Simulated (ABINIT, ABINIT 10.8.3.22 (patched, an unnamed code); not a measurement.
## K2S (Fm-3m): G0W0 on several meshes in ABINIT

How does the mesh move the gap of K2S (Fm-3m)?

Calculated with ABINIT 10.8.3.22 (patched build); PBE and many-body steps on it, plane waves.

Most raw output is cut from this account.

**1. Starting point**

Symmetry: Fm-3m, No. 225, cubic system. Conventional cell: a = 7.391 Å, b = 7.391 Å, c = 7.391 Å, α = 90.00°, β = 90.00°, γ = 90.00°. K has 4 S at 3.20 Å nearest. Nearest to S lie 8 K at 3.20 Å. Farther neighbours and most contacts between anions are not listed.

The cell and positions come from the Crystallography Open Database and are kept as given unless a step says otherwise.

**2. Empty states on the mesh, 2×2×2 mesh, 192 bands**

This step: ABINIT 10.8.3.22 (patched build); DFT, PBE, plane waves, norm-conserving pseudopotentials.

The sums over transitions need many empty states on a uniform mesh; this step solves for them.

The input, run.abi:

```
acell 3*1.0 Angstrom
rprim 
  -0.000000000000 3.695500000000 3.695500000000
  3.695500000000 -0.000000000000 3.695500000000
  3.695500000000 3.695500000000 -0.000000000000
ntypat 2
znucl 19 16
natom 3
typat 1 1 2
xred 
  0.250000000000 0.250000000000 0.250000000000
  0.750000000000 0.750000000000 0.750000000000
  0.000000000000 0.000000000000 0.000000000000
pp_dirpath "pseudos"
pseudos "K.upf, S.upf"
ecut 33
ngkpt 2 2 2
nshiftk 1
shiftk 0 0 0
kptopt 1
chksymbreak 0
iscf -2
irdden 1
istwfk *1
nband 192
nbdbuf 16
tolwfr 1e-09
nstep 60
prtvol 0
indata_prefix "in"
outdata_prefix "out"
tmpdata_prefix "tmp"
```

Command:

```sh
$ abinit run.abi > log
```

Wall time 1.8 min (1 MPI rank of Arm Neoverse V2, shared host); peak memory 0.14 GiB.

This step gave:

| Item | Value |
| --- | --- |
| gap | 2.395 eV |
| k of the valence top | 0.5, 0.5, 0 |
| k of the conduction bottom | 0, 0, 0 |
| least direct gap | 2.597 eV |
| k points computed | 3 |
| lowest point of the top converged band, above the valence top | 73.9178 eV |

On this mesh the gap is 2.395 eV.

The density comes from a self-consistent run that is not shown.

**3. Screening, 2×2×2 mesh, 78 bands, screening to 114.3 eV**

The RPA dielectric matrix is built and inverted for each q.

This step: RPA screening on PBE, plane waves, norm-conserving pseudopotentials.

run.abi: that of step 2 with these lines changed.

```diff
@@ -21,10 +21,11 @@
 chksymbreak 0
-iscf -2
-irdden 1
 istwfk *1
-nband 192
-nbdbuf 16
-tolwfr 1e-09
-nstep 60
-prtvol 0
+occopt 1
+irdwfk 1
+optdriver 3
+nband 78
+ecuteps 4.2
+inclvkb 2
+awtr 1
+symchi 1
 indata_prefix "in"
```

Command:

```sh
$ abinit run.abi > log
```

Run time: 12 s. Hardware: 1 MPI rank; peak memory 0.29 GiB.

This step gave:

* ε∞ with local fields, on this mesh, along the program's q direction: 3.405
* the same without local fields: 4.172
* plasma frequency: 18.11 eV
* plane waves in the screening matrix: 283

Local fields lower ε∞ by 18 %. On a Γ-centred mesh this coarse the value itself is usually too large, while a short band sum pulls it down.

**4. 2×2×2**

The self-energy is evaluated for the states that the input lists, and the levels follow from it, in one-shot runs by the linearised quasiparticle equation.

This step: G0W0 on PBE, plane waves, norm-conserving pseudopotentials.

run.abi: that of step 3 with these lines changed.

```diff
@@ -24,8 +24,17 @@
 irdwfk 1
-optdriver 3
+optdriver 4
 nband 78
+gwcalctyp 0
+ecutsigx 33
+symsigma 1
+nkptgw 2
+kptgw 
+  0.5000000000 0.5000000000 0.0000000000
+  0.0000000000 0.0000000000 0.0000000000
+bdgw 
+  11 14
+  10 15
 ecuteps 4.2
-inclvkb 2
-awtr 1
-symchi 1
+irdscr 1
+ppmodel 1
 indata_prefix "in"
```

Command:

```sh
$ abinit run.abi > log
```

Run time: 11 s. Hardware: 1 MPI rank; peak memory 0.31 GiB.

Numbers from this step:

```yaml
g0w0_gap_on_the_points_computed: 3.752 eV
starting_gap_on_the_mesh: 2.395 eV
k_of_the_valence_top: 0.5, 0.5, 0
k_of_the_conduction_bottom: 0, 0, 0
z_at_the_valence_top: 0.786
z_at_the_conduction_bottom: 0.842
least_direct_g0w0_gap_on_the_computed_points: 3.940 eV
```

The gap on the mesh goes from 2.40 eV to 3.75 eV, a correction of +1.36 eV.

**5. Empty states on the mesh, 4×4×4 mesh, 84 bands**

This step: DFT, PBE, plane waves, norm-conserving pseudopotentials.

run.abi: that of step 4 with these lines changed.

```diff
@@ -16,3 +16,3 @@
 ecut 33
-ngkpt 2 2 2
+ngkpt 4 4 4
 nshiftk 1
@@ -21,20 +21,10 @@
 chksymbreak 0
+iscf -2
+irdden 1
 istwfk *1
-occopt 1
-irdwfk 1
-optdriver 4
-nband 78
-gwcalctyp 0
-ecutsigx 33
-symsigma 1
-nkptgw 2
-kptgw 
-  0.5000000000 0.5000000000 0.0000000000
-  0.0000000000 0.0000000000 0.0000000000
-bdgw 
-  11 14
-  10 15
-ecuteps 4.2
-irdscr 1
-ppmodel 1
+nband 84
+nbdbuf 6
+tolwfr 1e-09
+nstep 60
+prtvol 0
 indata_prefix "in"
```

Command:

```sh
$ abinit run.abi > log
```

Elapsed: 86 s, on 1 MPI rank; peak memory 0.14 GiB.

Numbers from this step:

```
gap                                                           : 2.395 eV
k of the valence top                                          : 0.5, 0.5, 0
k of the conduction bottom                                    : 0, 0, 0
least direct gap                                              : 2.597 eV
k points computed                                             : 8
lowest point of the top converged band, above the valence top : 37.37 eV
```

On this mesh the gap is 2.395 eV.

**6. Screening, 4×4×4 mesh, 78 bands, screening to 114.3 eV**

This step: RPA screening on PBE, plane waves, norm-conserving pseudopotentials.

run.abi: that of step 5 with these lines changed.

```diff
@@ -21,10 +21,11 @@
 chksymbreak 0
-iscf -2
-irdden 1
 istwfk *1
-nband 84
-nbdbuf 6
-tolwfr 1e-09
-nstep 60
-prtvol 0
+occopt 1
+irdwfk 1
+optdriver 3
+nband 78
+ecuteps 4.2
+inclvkb 2
+awtr 1
+symchi 1
 indata_prefix "in"
```

Command:

```sh
$ abinit run.abi > log
```

Wall time 99 s (1 MPI rank); peak memory 0.61 GiB.

Numbers from this step:

* ε∞ with local fields, on this mesh, along the program's q direction: 2.827
* the same without local fields: 3.526
* plasma frequency: 18.11 eV
* plane waves in the screening matrix: 283

**7. 4×4×4**

This step: G0W0 on PBE, plane waves, norm-conserving pseudopotentials.

run.abi: that of step 6 with these lines changed.

```diff
@@ -24,8 +24,17 @@
 irdwfk 1
-optdriver 3
+optdriver 4
 nband 78
+gwcalctyp 0
+ecutsigx 33
+symsigma 1
+nkptgw 2
+kptgw 
+  0.5000000000 0.5000000000 0.0000000000
+  0.0000000000 0.0000000000 0.0000000000
+bdgw 
+  11 14
+  10 15
 ecuteps 4.2
-inclvkb 2
-awtr 1
-symchi 1
+irdscr 1
+ppmodel 1
 indata_prefix "in"
```

Command:

```sh
$ abinit run.abi > log
```

Run time: 30 s. Hardware: 1 MPI rank; peak memory 0.66 GiB.

Numbers from this step:

```yaml
g0w0_gap_on_the_points_computed: 3.921 eV
starting_gap_on_the_mesh: 2.395 eV
k_of_the_valence_top: 0.5, 0.5, 0
k_of_the_conduction_bottom: 0, 0, 0
z_at_the_valence_top: 0.783
z_at_the_conduction_bottom: 0.844
least_direct_g0w0_gap_on_the_computed_points: 4.099 eV
```

Against G0W0 in ABINIT (2×2×2 mesh, 78 bands, screening to 114.3 eV, Godby-Needs plasmon pole), the gap moves by +0.169 eV.

**8. Side by side**

Times are wall times on 1 MPI rank of Arm Neoverse V2, shared host, good to a factor of about two. A run's time includes the screening step that it read.

```
  run   mesh  bands  screening cutoff (eV)  DFT gap (eV)  gap on the mesh (eV)  direct (eV)  ε∞ used     time
2×2×2  2×2×2     78                  114.3         2.395                 3.752        3.940     3.40     23 s
4×4×4  4×4×4     78                  114.3         2.395                 3.921        4.099     2.83  2.2 min
```

**9. Results**

| Quantity | Value |
| --- | --- |
| 2×2×2 | 3.752 eV |
| 4×4×4 | 3.921 eV |
| known limits | not at the basis limit; coarse k mesh |

**Reading.** 4×4×4: +0.169 eV against 2×2×2. Bands and cutoff are finite, so the gap is not at the basis limit. The miss can reach some tenths of an eV and take either sign; the mesh is an error of its own. In the G0W0 runs levels were corrected at 2 k points alone, so a gap called «on the mesh» is the least over those, and an edge elsewhere would be missed. The 2×2×2 mesh is coarse for this cell, which bears on the long-range parts of exchange and screening.

[Paths, hosts, dates, memory and timing lines, banners, echoed tables and standing remarks are left out of the program output.]

[Logs are printed without paths, hosts, clocks, repeated set-up lines and the standing remarks that a program may print on its own settings, such as how far it seeks lower states.]

[Runs of the session that timed out or met a known fault of the program may be left out.]

[Hosts, paths, dates, database ids (printed as entryN), source tags and the programs' standing remarks are cut or masked in the printed files.]

[G0W0 gaps are taken among the corrected bands and points alone; a level outside them can change the order at an edge.]

[Where the unnamed code stands beside ABINIT at settings called matched, ABINIT's density can come from a denser mesh and the files from another edition; pairs whose starting gaps differed by over 0.03 eV were left out, so agreement reads better than it is.]
